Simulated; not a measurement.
# MgO (Fm-3m): Lu_Mg, q = 0

Aim: the structure, spin and electronic states of Lu_Mg in MgO (Fm-3m) with charge 0. The model is a cell of 54 host atoms with 1 Mg taken out and 1 Lu put in.

Main program and level: unnamed code; plane-wave PAW DFT, r2SCAN; relaxation and single points of a defect supercell.

## (1) Starting point

The cell holds 54 atoms: 26 Mg, 27 O and 1 Lu. Its edges and angles: a = 8.925 Å, b = 8.925 Å, c = 8.925 Å, α = 60.0°, β = 60.0°, γ = 60.0°. It derives from MgO (space group Fm-3m). Nearest the centre at fractional (0.667, 0.667, 0.333): Lu51 at 0.00 Å, O28 at 2.10 Å, O44 at 2.10 Å, O32 at 2.10 Å, O34 at 2.10 Å, O46 at 2.10 Å, O50 at 2.10 Å, Mg9 at 2.98 Å.

Screening for the image-charge correction: ε∞ = 3.24, ε0 = 10.37, from a response run on this crystal (DFPT, PBEsol) at that run's own cell.

The cell's shortest repeat is 8.9 Å.

Spin is on, and the cell's moment is fixed at 1 μB.

## (2) Relaxation, r2SCAN

Random displacements of about 0.05 Å break the site symmetry at the start, so that the relaxation can reach a distorted minimum if there is one. Forces are taken at one point at (¼, ¼, ¼). The electron count is odd, so at least one spin is unpaired; this run locks the moment at 1 μB.

Contents of q0_M1.relax/input.yaml:

```yaml
crystal:
  lattice:
    - [0.0, 6.31124291, 6.31124291]
    - [6.31124291, 0.0, 6.31124291]
    - [6.31124291, 6.31124291, 0.0]
  atoms:
    - { symbol: Mg, position: [0.0, 0.0, 0.0] }
    - { symbol: O, position: [0.16666667, 0.16666667, 0.16666667] }
    - { symbol: Mg, position: [0.0, 0.0, 0.33333333] }
    - { symbol: O, position: [0.16666667, 0.16666667, 0.5] }
    - { symbol: Mg, position: [0.0, 0.0, 0.66666667] }
    - { symbol: O, position: [0.16666667, 0.16666667, 0.83333333] }
    - { symbol: Mg, position: [0.0, 0.33333333, 0.0] }
    - { symbol: O, position: [0.16666667, 0.5, 0.16666667] }
    - { symbol: Mg, position: [0.0, 0.33333333, 0.33333333] }
    - { symbol: O, position: [0.16666667, 0.5, 0.5] }
    - { symbol: Mg, position: [0.0, 0.33333333, 0.66666667] }
    - { symbol: O, position: [0.16666667, 0.5, 0.83333333] }
    - { symbol: Mg, position: [0.0, 0.66666667, 0.0] }
    - { symbol: O, position: [0.16666667, 0.83333333, 0.16666667] }
    - { symbol: Mg, position: [0.0, 0.66666667, 0.33333333] }
    - { symbol: O, position: [0.16666667, 0.83333333, 0.5] }
    - { symbol: Mg, position: [0.0, 0.66666667, 0.66666667] }
    - { symbol: O, position: [0.16666667, 0.83333333, 0.83333333] }
    - { symbol: Mg, position: [0.33333333, 0.0, 0.0] }
    - { symbol: O, position: [0.5, 0.16666667, 0.16666667] }
    - { symbol: Mg, position: [0.33333333, 0.0, 0.33333333] }
    - { symbol: O, position: [0.5, 0.16666667, 0.5] }
    - { symbol: Mg, position: [0.33333333, 0.0, 0.66666667] }
    - { symbol: O, position: [0.5, 0.16666667, 0.83333333] }
    - { symbol: Mg, position: [0.33333333, 0.33333333, 0.0] }
    - { symbol: O, position: [0.5, 0.5, 0.16666667] }
    - { symbol: Mg, position: [0.33333333, 0.33333333, 0.33333333] }
    - { symbol: O, position: [0.5, 0.5, 0.5] }
    - { symbol: Mg, position: [0.33333333, 0.33333333, 0.66666667] }
    - { symbol: O, position: [0.5, 0.5, 0.83333333] }
    - { symbol: Mg, position: [0.33333333, 0.66666667, 0.0] }
    - { symbol: O, position: [0.5, 0.83333333, 0.16666667] }
    - { symbol: Mg, position: [0.33333333, 0.66666667, 0.33333333] }
    - { symbol: O, position: [0.5, 0.83333333, 0.5] }
    - { symbol: Mg, position: [0.33333333, 0.66666667, 0.66666667] }
    - { symbol: O, position: [0.5, 0.83333333, 0.83333333] }
    - { symbol: Mg, position: [0.66666667, 0.0, 0.0] }
    - { symbol: O, position: [0.83333333, 0.16666667, 0.16666667] }
    - { symbol: Mg, position: [0.66666667, 0.0, 0.33333333] }
    - { symbol: O, position: [0.83333333, 0.16666667, 0.5] }
    - { symbol: Mg, position: [0.66666667, 0.0, 0.66666667] }
    - { symbol: O, position: [0.83333333, 0.16666667, 0.83333333] }
    - { symbol: Mg, position: [0.66666667, 0.33333333, 0.0] }
    - { symbol: O, position: [0.83333333, 0.5, 0.16666667] }
    - { symbol: Mg, position: [0.66666667, 0.33333333, 0.33333333] }
    - { symbol: O, position: [0.83333333, 0.5, 0.5] }
    - { symbol: Mg, position: [0.66666667, 0.33333333, 0.66666667] }
    - { symbol: O, position: [0.83333333, 0.5, 0.83333333] }
    - { symbol: Mg, position: [0.66666667, 0.66666667, 0.0] }
    - { symbol: O, position: [0.83333333, 0.83333333, 0.16666667] }
    - { symbol: Lu, position: [0.66666667, 0.66666667, 0.33333333] }
    - { symbol: O, position: [0.83333333, 0.83333333, 0.5] }
    - { symbol: Mg, position: [0.66666667, 0.66666667, 0.66666667] }
    - { symbol: O, position: [0.83333333, 0.83333333, 0.83333333] }
  host:
    repeats: [3, 3, 3]
    atoms:
      - { symbol: Mg, position: [0.0, 0.0, 0.0] }
      - { symbol: O, position: [0.5, 0.5, 0.5] }
basis:
  ecutwfc: 500
  xc_grid: 2
hamiltonian:
  xc: r2scan
  pseudopotentials: { kind: paw, paw: { folder: soft_1 } }
kpoints:
  mp_grid: { grid: [1, 1, 1], shift: [0.25, 0.25, 0.25] }
magnetization:
  spin_polarized: true
  initial_magnetization: 1
  spin_locking: { lock_magnetization: hard }
scf:
  occupations: { method: fixed }
  max_iter: 100
output:
  forces: true
  charged_corrections:
    epsilon: 3.24
    static_epsilon: 10.37
    defect_position: [0.666667, 0.666667, 0.333333]
relax:
  f_tol: 0.02
  max_steps: 80
  random_displacement: { amplitude: 0.05, seed: 9733 }
checkpoint:
  write: "../q0_M1.relax.run"
  compress: false
  write_wavefunctions: true
  write_every: 100000
```

Run with:

```sh
$ dft run input.yaml --threads 4 --pin off --max-ram 7536MiB --backend cpu --events-out ev --progress --plain --runs-dir out
```

Numbers of over 12 decimals in the logs are rounded to 6 here.

The log of the run:

```text
[... repeated set-up lines and file paths are left out, and long positions are rounded to six places ...]
Warning: This run holds its total moment fixed (magnetization.spin_locking.lock_magnetization: hard) and mixes its density by anderson or broyden (scf.mixing.algorithm, typed or taken by auto). [...]
Engine: dft, aarch64-unknown-linux-gnu
Pseudopotentials: kind: paw
Pseudopotential: Mg, paw, valence charge 10, recommended cutoff 500 eV (meta_gga), soft_1/Mg.paw
Pseudopotential: O, paw, valence charge 6, recommended cutoff 500 eV (meta_gga), soft_1/O.paw
Pseudopotential: Lu, paw, valence charge 25, recommended cutoff 500 eV (meta_gga), soft_1/Lu.paw
Functional definition: r2SCAN
  parameter k0 = 0.174
  parameter k1 = 0.065
  parameter a1 = 4.9479
  exchange = r2scan_x(k0 = k0, k1 = k1, a1 = a1)
  correlation = r2scan_c
Crystal: 54 atoms, lattice volume = 502.776 Å³
Basis set: ecut = 500 eV, 12675 PW (Γ), exchange–correlation on 144×144×144 points (8 copies of the dense FFT grid, shifted against one another)
Bands: 278, of which v1, the nominal top of the filled ones, is band 224 counted from 1 (223 counted from 0)
Symmetry: 1 space group operations
k-points: 1
Non-local potential: Mg, projectors of the file, l = 0: 3, l = 1: 2, l = 2: 1
Non-local potential: O, projectors of the file, l = 0: 2, l = 1: 2, l = 2: 1
Non-local potential: Lu, projectors of the file, l = 0: 3, l = 1: 2, l = 2: 2, l = 3: 3
PAW form: soft (Blöchl's): semilocal exchange-correlation on the pseudo side does not see the compensation charge
PAW frozen core: Mg, regenerated for the run's functional (the file was generated under x = pbe(κ = 0.804, μ = 0.219515), c = pbe(β = 0.066725))
PAW frozen core: O, regenerated for the run's functional (the file was generated under x = pbe(κ = 0.804, μ = 0.219515), c = pbe(β = 0.066725))
PAW frozen core: Lu, regenerated for the run's functional (the file was generated under x = pbe(κ = 0.804, μ = 0.219515), c = pbe(β = 0.066725))
PAW one-centre angular grid: Mg, 302 points (default); XC on 224 Gauss nodes
PAW one-centre angular grid: O, 302 points (default); XC on 160 Gauss nodes
PAW one-centre angular grid: Lu, 974 points (default); XC on 160 Gauss nodes
Initial density: superposition of atomic densities (chi_scale 0.1, normalization cell, long waves kept (reshape's long-wave potential 0.21 eV rms))
Starting moments: Σ|m| = 1 μB on 54 of 54 sites
Initial wavefunctions: pseudopotential atomic-orbital guess
Functional: x = r2scan, c = r2scan; τ floored in thin density (d = 2e-4 eV/Å³)
SCF iter   1: F=—  HF=-80264.415228 eV  |F-HF|=—  |Δ(HF+E_count)|=         —  Δρ=4.70e-2 (↑4.70e-2 ↓4.55e-2)  dr2=4.53e1  dr2_τ=7.52e-1  dr2_m=2.41e-1  M=1.000 μB ∫|m|=1.062 μB  β_m=1.20  ethr=3.10e-3  ⟨swp⟩=5.0  Hψ=1676  notcnv=0  defer=102
preconditioner: auto → Resta (q_TF=auto, 2.675 Å⁻¹)  ε∞=3.2  [insulator: Δε(μ)=0.082 eV  Ē_g=16.904 eV  n_scr=168 (ndim 8)  ℏωp=25.2 eV  f_vac=0.000  ε∞_Penn≈3.2]
spin=Collinear: Resta preconditioning applied to the charge; magnetization (m = ρ↑ − ρ↓) channel mixes plain (no charge-response kernel on spin).
SCF iter   2: F=—  HF=-80264.345301 eV  |F-HF|=—  |Δ(HF+E_count)|=   6.99e-2  Δρ=3.01e-2 (↑2.94e-2 ↓3.01e-2)  dr2=1.75e1  dr2_τ=1.07e-1  dr2_m=1.50e-2  M=1.000 μB ∫|m|=1.112 μB  β_m=1.20  ethr=3.10e-3  ⟨swp⟩=3.0  Hψ=1181  notcnv=0  defer=104  κ⁻¹=1.0e0(r=1)
SCF iter   3: F=—  HF=-80265.823571 eV  |F-HF|=—  |Δ(HF+E_count)|=    1.48e0  Δρ=1.43e-2 (↑1.43e-2 ↓1.26e-2)  dr2=2.22e0  dr2_τ=5.53e-2  dr2_m=1.45e-1  M=1.000 μB ∫|m|=1.098 μB  β_m=1.20  ethr=3.10e-3  ⟨swp⟩=3.5  Hψ=1008  notcnv=0  defer=104  κ⁻¹=8.0e-2(r=2)
SCF iter   4: F=—  HF=-80266.931667 eV  |F-HF|=—  |Δ(HF+E_count)|=    1.11e0  Δρ=9.13e-3 (↑8.99e-3 ↓9.13e-3)  dr2=1.15e0  dr2_τ=1.60e-2  dr2_m=5.75e-3  M=1.000 μB ∫|m|=1.048 μB  β_m=1.20  ethr=4.97e-4  ⟨swp⟩=3.5  Hψ=1004  notcnv=0  defer=105  κ⁻¹=1.8e-2(r=3)
SCF iter   5: F=—  HF=-80267.600899 eV  |F-HF|=—  |Δ(HF+E_count)|=   6.69e-1  Δρ=4.65e-3 (↑4.65e-3 ↓4.27e-3)  dr2=2.55e-1  dr2_τ=4.66e-3  dr2_m=6.81e-3  M=1.000 μB ∫|m|=1.038 μB  β_m=1.20  ethr=2.57e-4  ⟨swp⟩=2.5  Hψ=860  notcnv=0  defer=102  κ⁻¹=7.7e-3(r=4)
SCF iter   6: F=—  HF=-80267.784474 eV  |F-HF|=—  |Δ(HF+E_count)|=   1.84e-1  Δρ=2.08e-3 (↑2.05e-3 ↓2.08e-3)  dr2=4.37e-2  dr2_τ=9.63e-4  dr2_m=1.85e-4  M=1.000 μB ∫|m|=1.030 μB  β_m=1.20  ethr=5.71e-5  ⟨swp⟩=3.0  Hψ=930  notcnv=0  defer=105  κ⁻¹=1.1e-3(r=5)
SCF iter   7: F=—  HF=-80267.796324 eV  |F-HF|=—  |Δ(HF+E_count)|=   1.19e-2  Δρ=1.09e-3 (↑1.09e-3 ↓1.04e-3)  dr2=1.19e-2  dr2_τ=2.05e-4  dr2_m=5.40e-5  M=1.000 μB ∫|m|=1.029 μB  β_m=1.20  ethr=9.77e-6  ⟨swp⟩=3.0  Hψ=857  notcnv=0  defer=105  κ⁻¹=2.8e-4(r=6)
SCF iter   8: F=—  HF=-80267.797630 eV  |F-HF|=—  |Δ(HF+E_count)|=   1.31e-3  Δρ=4.28e-4 (↑4.28e-4 ↓3.56e-4)  dr2=2.39e-3  dr2_τ=3.27e-5  dr2_m=8.42e-5  M=1.000 μB ∫|m|=1.028 μB  β_m=1.20  ethr=2.66e-6  ⟨swp⟩=2.5  Hψ=926  notcnv=0  defer=105  κ⁻¹=3.1e-5(r=7)
SCF iter   9: F=—  HF=-80267.799093 eV  |F-HF|=—  |Δ(HF+E_count)|=   1.46e-3  Δρ=1.62e-4 (↑1.62e-4 ↓1.39e-4)  dr2=2.18e-4  dr2_τ=4.27e-6  dr2_m=2.33e-6  M=1.000 μB ∫|m|=1.027 μB  β_m=1.20  ethr=5.34e-7  ⟨swp⟩=2.0  Hψ=905  notcnv=0  defer=105  κ⁻¹=8.0e-6(r=8)
SCF iter  10: F=—  HF=-80267.799412 eV  |F-HF|=—  |Δ(HF+E_count)|=   3.19e-4  Δρ=1.08e-4 (↑1.03e-4 ↓1.08e-4)  dr2=9.35e-5  dr2_τ=1.57e-6  dr2_m=3.24e-7  M=1.000 μB ∫|m|=1.027 μB  β_m=1.20  ethr=4.87e-8  ⟨swp⟩=2.0  Hψ=847  notcnv=0  defer=105  κ⁻¹=1.2e-6(r=8)
SCF iter  11: F=—  HF=-80267.799551 eV  |F-HF|=—  |Δ(HF+E_count)|=   1.39e-4  Δρ=5.34e-5 (↑5.34e-5 ↓4.47e-5)  dr2=2.61e-5  dr2_τ=5.18e-7  dr2_m=9.46e-7  M=1.000 μB ∫|m|=1.027 μB  β_m=1.20  ethr=2.09e-8  ⟨swp⟩=2.0  Hψ=850  notcnv=0  defer=105  κ⁻¹=9.8e-6(r=8)
SCF iter  12: F=—  HF=-80267.799584 eV  |F-HF|=—  |Δ(HF+E_count)|=   3.28e-5  Δρ=1.52e-5 (↑1.52e-5 ↓1.46e-5)  dr2=2.50e-6  dr2_τ=2.59e-8  dr2_m=5.95e-8  M=1.000 μB ∫|m|=1.027 μB  β_m=1.20  ethr=2.24e-9  ⟨swp⟩=4.0  Hψ=1704  notcnv=0  κ⁻¹=7.9e-6(r=8)
SCF iter  13: F=-80267.799585 eV  HF=-80267.799584 eV  |F-HF|=1.02e-6  |Δ(HF+E_count)|=   5.08e-8  Δρ=5.95e-6 (↑5.92e-6 ↓5.95e-6)  dr2=3.30e-7  dr2_τ=7.43e-9  dr2_m=5.24e-9  M=1.000 μB ∫|m|=1.027 μB  ethr=5.59e-10  ⟨swp⟩=3.0  Hψ=1183  notcnv=0
SCF 1 converged in 13 iterations: F = -80267.799585 eV  dr2 = 3.30e-7
  greatest PAW one-centre occupation: 1.000 electrons in one spin orbital (limit 2), on the Mg atom at site 26 (counted from 0), in its partial waves of l = 0
[...]
relax step   4: F+E_penalty+E_count = -80268.99361086 eV  Δ(F+E_penalty+E_count) = -3.477e-6 eV  max|allowed force component| = 2.888e-2 eV/Å  Δτ_max = 0.0000 Å  (5 SCF iters, accepted)
relax step   5: F+E_penalty+E_count = -80268.99102880 eV  Δ(F+E_penalty+E_count) = +2.582e-3 eV  max|allowed force component| = 6.201e-2 eV/Å  Δτ_max = 0.0140 Å  (8 SCF iters, rejected (line search))
SCF iter   1: F=—  HF=-80268.994261 eV  |F-HF|=—  |Δ(HF+E_count)|=         —  Δρ=3.57e-4 (↑3.50e-4 ↓3.57e-4)  dr2=1.04e-3  dr2_τ=6.74e-3  dr2_m=1.43e-5  M=1.000 μB ∫|m|=1.026 μB  β_m=1.20  ethr=2.33e-6  ⟨swp⟩=5.0  Hψ=1021  notcnv=0  defer=104
SCF iter   2: F=—  HF=-80268.993324 eV  |F-HF|=—  |Δ(HF+E_count)|=   9.37e-4  Δρ=2.52e-4 (↑2.52e-4 ↓2.51e-4)  dr2=5.95e-4  dr2_τ=1.89e-5  dr2_m=2.44e-7  M=1.000 μB ∫|m|=1.026 μB  β_m=1.20  ethr=2.32e-7  ⟨swp⟩=2.0  Hψ=840  notcnv=0  defer=104  κ⁻¹=1.0e0(r=1)
SCF iter   3: F=—  HF=-80268.993467 eV  |F-HF|=—  |Δ(HF+E_count)|=   1.42e-4  Δρ=1.39e-4 (↑1.37e-4 ↓1.39e-4)  dr2=1.90e-4  dr2_τ=5.71e-6  dr2_m=1.96e-7  M=1.000 μB ∫|m|=1.026 μB  β_m=1.20  ethr=1.33e-7  ⟨swp⟩=1.5  Hψ=456  notcnv=0  defer=101  κ⁻¹=1.8e-2(r=2)
SCF iter   4: F=—  HF=-80268.993569 eV  |F-HF|=—  |Δ(HF+E_count)|=   1.03e-4  Δρ=2.83e-5 (↑2.65e-5 ↓2.83e-5)  dr2=8.11e-6  dr2_τ=1.41e-7  dr2_m=5.54e-8  M=1.000 μB ∫|m|=1.026 μB  β_m=1.20  ethr=4.26e-8  ⟨swp⟩=2.0  Hψ=900  notcnv=0  defer=101  κ⁻¹=3.7e-4(r=3)
SCF iter   5: F=—  HF=-80268.994188 eV  |F-HF|=—  |Δ(HF+E_count)|=   6.19e-4  Δρ=1.87e-5 (↑1.87e-5 ↓1.66e-5)  dr2=2.72e-6  dr2_τ=6.91e-8  dr2_m=2.09e-8  M=1.000 μB ∫|m|=1.026 μB  β_m=1.20  ethr=1.81e-9  ⟨swp⟩=2.0  Hψ=615  notcnv=0  defer=101  κ⁻¹=2.1e-4(r=4)
SCF iter   6: F=—  HF=-80268.994190 eV  |F-HF|=—  |Δ(HF+E_count)|=   1.36e-6  Δρ=9.78e-6 (↑8.44e-6 ↓9.78e-6)  dr2=7.41e-7  dr2_τ=1.93e-8  dr2_m=7.10e-9  M=1.000 μB ∫|m|=1.026 μB  β_m=1.20  ethr=6.09e-10  ⟨swp⟩=2.0  Hψ=632  notcnv=0  defer=101  κ⁻¹=3.5e-5(r=5)
SCF iter   7: F=—  HF=-80268.994190 eV  |F-HF|=—  |Δ(HF+E_count)|=   4.14e-7  Δρ=3.04e-6 (↑3.04e-6 ↓2.55e-6)  dr2=9.32e-8  dr2_τ=2.40e-9  dr2_m=3.31e-9  M=1.000 μB ∫|m|=1.026 μB  β_m=1.20  ethr=2.24e-11  ⟨swp⟩=2.5  Hψ=1658  notcnv=0  κ⁻¹=1.4e-5(r=6)
SCF iter   8: F=-80268.994190 eV  HF=-80268.994190 eV  |F-HF|=1.83e-8  |Δ(HF+E_count)|=   8.97e-8  Δρ=1.27e-6 (↑1.27e-6 ↓1.20e-6)  dr2=1.21e-8  dr2_τ=2.20e-10  dr2_m=4.62e-11  M=1.000 μB ∫|m|=1.026 μB  ethr=2.08e-11  ⟨swp⟩=3.0  Hψ=1458  notcnv=0
SCF 6 converged in 8 iterations: F = -80268.994190 eV  dr2 = 1.21e-8
relax step   6: F+E_penalty+E_count = -80268.99419024 eV  Δ(F+E_penalty+E_count) = -5.794e-4 eV  max|allowed force component| = 5.211e-3 eV/Å  Δτ_max = 0.0036 Å  (8 SCF iters, accepted)
NSCF: frozen V_eff on 1 k-points
the band table was solved once a step of the walk had ended and its energy, with any forces and stress, was formed, with the checks that follow a solve (2310 applications of the Hamiltonian). They found nothing against the state; [...]
iter 1 solved again at ethr=2.72e-12 eV; its pass at ethr=3.10e-3 eV (dr2=1.21e-8 eV) is discarded
SCF iter   1: F=—  HF=-80268.994190 eV  |F-HF|=—  |Δ(HF+E_count)|=         —  Δρ=1.27e-6 (↑1.27e-6 ↓1.20e-6)  dr2=1.21e-8  dr2_τ=2.20e-10  dr2_m=4.62e-11  M=1.000 μB ∫|m|=1.026 μB  β_m=1.20  ethr=2.72e-12  ⟨swp⟩=2.5  Hψ=1985  notcnv=0
SCF iter   2: F=-80268.994190 eV  HF=-80268.994190 eV  |F-HF|=1.02e-8  |Δ(HF+E_count)|=   9.55e-9  Δρ=9.11e-7 (↑8.93e-7 ↓9.11e-7)  dr2=6.69e-9  dr2_τ=1.17e-10  dr2_m=1.91e-12  M=1.000 μB ∫|m|=1.026 μB  ethr=2.71e-12  ⟨swp⟩=2.0  Hψ=1011  notcnv=0
SCF 7 converged in 2 iterations: F = -80268.994190 eV  dr2 = 6.69e-9
NSCF: frozen V_eff on 1 k-points
the band table was solved once a step of the walk had ended and its energy, with any forces and stress, was formed, with the checks that follow a solve (1611 applications of the Hamiltonian). They found nothing against the state; [...]
SCF converged after 2 iterations
Stability not checked: this state was not tested for a lower state beside it, because the mixer in use, unlike msr1, does not test its closes by its own steps (another_mixer; see scf.mixing.algorithm and scf.lower_state_search)
Magnetization: 1.0000 μB (224.0000 up, 223.0000 down)
Absolute magnetization: 1.0261 μB (∫|ρ↑−ρ↓|, with the PAW one-centre terms)
Spin contamination: 0.0001 ħ² per cell (⟨S²⟩ above its minimum at these occupations)
Per-site moments (μB) at R_I (Å): [(0.00447567, 0.852055), (0.00928715, 0.852924), (0.0057843, 0.867741), [... 51 left out ...]
Free energy (F): -80268.994190 eV
Harris-Foulkes:  -80268.994190 eV  (|F-HF|=1.02e-8)
Internal energy: -80268.994190 eV  (E = F + TS)
E sigma→0 (E₀):  -80268.994190 eV
Fermi energy:    14.316399 (↑ 14.316399, ↓ 8.289832) eV
--- Per-component energies (eV) ---
  E_band       = -7943.911244
  E_kinetic    = 6974.765363
  E_local      = -51070.342374  (includes V_loc(G=0)·N_el)
  E_nonlocal   = 7142.749072
  E_hartree    = 17645.071621
  E_xc         = -2853.416439
  E_vxc        = -4099.978957  (∫ρ·V_xc dr)
  E_paw        = -19793.072956  (= ΣΔE_a)
  E_vpaw       = -2440.391337  (= ΣTr[D̂ρ^β])
  E_aug_tail   = 0.007521  (compensation charges beyond the density's cutoff)
  E_vtau       = 259.135837  (kinetic-family band-sum trace: ∫τ·v_τ [+ j·A + Jᵃ·Aᵃ] dr)
  E_ewald      = -38313.885283
  E_core_change = -0.870715  (= ΣΔE_core)
  E_smearing   = -0.000000  (= −TS)
  E_closure    = -0.000000  (closes the sum)
  Σ components = -80268.994190   (vs F -80268.994190, Δ=0.00e0)
--- Forces (eV/Å), atoms counted from 1 ---
  atom   1  Mg    -0.00500350     0.00258645    -0.00011830
  atom   2  O      0.00142536     0.00143187     0.00022828
  [... 25 atoms left out ...]
  atom  28  O      0.00140218     0.00337931     0.00273583
  [... 3 atoms left out ...]
  atom  32  O      0.00229669     0.00375018    -0.00092558
  [... 1 atom left out ...]
  atom  34  O      0.00017416    -0.00070670    -0.00033954
  atom  35  Mg     0.00245389    -0.00152999    -0.00050611
  [... 8 atoms left out ...]
  atom  44  O      0.00355211     0.00184689     0.00268207
  [... 1 atom left out ...]
  atom  46  O      0.00091464    -0.00148714     0.00185123
  atom  47  Mg     0.00115201    -0.00137412    -0.00205507
  [... 2 atoms left out ...]
  atom  50  O      0.00351504    -0.00248976    -0.00195718
  atom  51  Lu    -0.00106549    -0.00180729    -0.00150360
  [... 1 atom left out ...]
  atom  53  Mg     0.00049171     0.00027303    -0.00052671
  [... 1 atom left out ...]
  max |Σ_I F_I| component: 1.13e-2 eV/Å
--- Band table (eV) ---
  k-point 0 ↑: bands = ["-66.6760", "-66.6744", "-66.6741", "-66.6736", [... 270 left out ...] "21.6905", "21.6907", "21.6976", "21.8960"]
  k-point 0 ↓: bands = ["-66.6710", "-66.6695", "-66.6692", "-66.6687", [... 270 left out ...] "21.7702", "21.7705", "21.7818", "21.9560"]
--- Relaxed structure (6 steps of the walk, 5 accepted, 0 SCFs on fresh bases) ---
  F+E_penalty+E_count = -80268.99419024 eV   max|allowed force component| = 5.211e-3 eV/Å
  atoms:
    - { symbol: Mg, position: [0.000783, 0.001921, -0.001074] }
    - { symbol: O, position: [0.166032, 0.167022, 0.166617] }
    [... 25 atoms left out ...]
    - { symbol: O, position: [0.494899, 0.495919, 0.505196] }
    [... 3 atoms left out ...]
    - { symbol: O, position: [0.494938, 0.838522, 0.162581] }
    [... 1 atom left out ...]
    - { symbol: O, position: [0.494599, 0.838178, 0.504887] }
    - { symbol: Mg, position: [0.326472, 0.667016, 0.673353] }
    [... 8 atoms left out ...]
    - { symbol: O, position: [0.837511, 0.495878, 0.162608] }
    [... 1 atom left out ...]
    - { symbol: O, position: [0.837206, 0.495527, 0.504904] }
    - { symbol: Mg, position: [0.666089, 0.327444, 0.673374] }
    [... 2 atoms left out ...]
    - { symbol: O, position: [0.837269, 0.838149, 0.162242] }
    - { symbol: Lu, position: [0.666089, 0.667057, 0.333757] }
    [... 1 atom left out ...]
    - { symbol: Mg, position: [0.666020, 0.667009, 0.673375] }
    [... 1 atom left out ...]
```

The job ended after 2.9 min (4 threads of Arm Neoverse V1, shared host; peak memory 2.5 GiB).

Step by step:

```csv
step,energy less that of the first step (eV),largest force component (eV/Å)
1,0.0000,1.5354
2,-0.8723,0.6695
3,-1.1940,0.0288
4,-1.1940,0.0289
5,-1.1914,0.0620
6,-1.1946,0.0052
```

Relaxation step 5 was tried and not accepted.

The atoms that moved most (Å, from the sites as typed, ahead of the random displacement, the mean shift of all atoms taken out):

```
atom      dx      dy      dz  length
 O44  -0.057   0.002   0.002   0.057
 O50  -0.003  -0.002   0.057   0.057
 O46  -0.002   0.057  -0.002   0.057
 O32   0.002  -0.057   0.002   0.057
 O28   0.002   0.002  -0.057   0.057
 O34   0.056  -0.002  -0.002   0.056
 Mg9  -0.040   0.040   0.000   0.056
Mg47   0.000   0.040  -0.039   0.056
```

The largest force component ends at 0.0052 eV/Å, within the tolerance of 0.02 eV/Å. The energy fell by 1.19 eV, counted from the randomly displaced start.

Neighbours of Lu51 at the end:

```csv
atom,distance (Å)
O34,2.160
O46,2.160
O50,2.160
O32,2.161
O28,2.161
O44,2.161
Mg45,3.030
Mg15,3.031
Mg49,3.031
Mg53,3.031
Mg33,3.031
Mg39,3.031
Mg13,3.031
Mg37,3.031
Mg9,3.031
Mg35,3.031
```

[end of part 1 of 2]

[Logs are printed without paths, hosts, clocks, repeated set-up lines and the standing remarks that a program may print on its own settings, such as how far it seeks lower states.]

[Hosts, paths, dates, database ids (printed as entryN), source tags and the programs' standing remarks are cut or masked in the printed files.]

[A defect's name tells the site on which it was built; relaxed atoms can leave that site.]

[For some hosts the program warned that the k-mesh of the response run may be too coarse for force constants and the static dielectric constant; such warnings are not shown here.]
